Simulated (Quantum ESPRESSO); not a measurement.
Records of electronic-structure calculations.

```
Zr (Zirconium): from the cell to the phonon bands
1.0
     3.18661    0.00000    0.00000
    -1.59331    2.75969    0.00000
     0.00000    0.00000    5.11170
Zr
2
Direct
  0.33333 0.66667 0.25000
  0.66667 0.33333 0.75000
# method: DFT PBEsol, scalar-relativistic, plane waves, PseudoDojo norm-conserving pseudopotentials
# program: Quantum ESPRESSO 7.5
# settings of one run: cutoff 66 Ry, 15×15×8 k-mesh, Marzari-Vanderbilt occupations, smearing width 0.02 Ry, response threshold 1.00e-18, electron phonon on, 3×3×2 q-mesh
# notes: These are harmonic frequencies at zero temperature: anharmonic shifts and linewidths and thermal expansion are left out. In a metal the frequencies hang on the k mesh and the smearing, most of all near Kohn anomalies.
# space group after relaxation: P6_3/mmc
# volume per atom: 22.5 Å³
# highest optical zone-centre mode (no LO-TO term): 162.6 cm⁻¹
# lowest optical zone-centre mode: 71.7 cm⁻¹
# q mesh: 3×3×2
# lowest mode on the q mesh (acoustic ones at the zone centre apart): 48.7 cm⁻¹
# zero-point energy per atom: 23.8 meV
# heat capacity at 300 K: 24.1 J/(mol atoms K)
# vibrational entropy at 300 K: 39.2 J/(mol atoms K)
# imaginary modes on the q mesh: none
```

Measured cost of this study's runs, whether or not they are used above (PBEsol, Zr, 2 atoms), on shared hosts:

| program | run | k-mesh | cutoff | q-mesh | hardware | runs | wall time |
| --- | --- | --- | --- | --- | --- | --- | --- |
| Quantum ESPRESSO's pw.x | SCF | 6×6×4 | 66 Ry | – | 4 MPI ranks of Arm Neoverse V1 | 1 | 3.2 s |
| Quantum ESPRESSO's pw.x | cell relaxation | 15×15×8 | 79 Ry | – | 4 MPI ranks of Arm Neoverse V1 | 1 | 3.7 min |
| Quantum ESPRESSO's pw.x | SCF | 15×15×8 | 66 Ry | – | 4 MPI ranks of Arm Neoverse V1 | 4 | 21 to 74 s each |
| Quantum ESPRESSO's pw.x | SCF | 30×30×16 | 66 Ry | – | 4 MPI ranks of Arm Neoverse V1 | 1 | 1.9 min |
| Quantum ESPRESSO's ph.x | phonons by linear response | 15×15×8 | 66 Ry | 3×3×2 | 4 MPI ranks of Arm Neoverse V1 | 1 | 1.7 h |
| Quantum ESPRESSO's q2r.x | real-space force constants | 15×15×8 | 66 Ry | 3×3×2 | 1 thread of Arm Neoverse V1 | 1 | 0.48 s |
| Quantum ESPRESSO's matdyn.x | phonon dispersion | 15×15×8 | 66 Ry | 3×3×2 | 1 thread of Arm Neoverse V1 | 1 | 0.47 s |
| Quantum ESPRESSO's matdyn.x | phonon density of states, Eliashberg function | 15×15×8 | 66 Ry | 3×3×2 | 1 thread of Arm Neoverse V1 | 1 | 25 s |
| Quantum ESPRESSO's dynmat.x | zone-centre modes, IR and Raman | 15×15×8 | 66 Ry | – | 1 thread of Arm Neoverse V1 | 1 | 0.46 s |

Each time is that of one step. Some steps read the files of earlier runs, which need not all be listed here.

[Host names and launcher messages were left out of these logs when they were recorded.]

[Logs are printed without paths, hosts, clocks, repeated set-up lines and the standing remarks that a program may print on its own settings, such as how far it seeks lower states.]

[Hosts, paths, dates, database ids (printed as entryN), source tags and the programs' standing remarks are cut or masked in the printed files.]
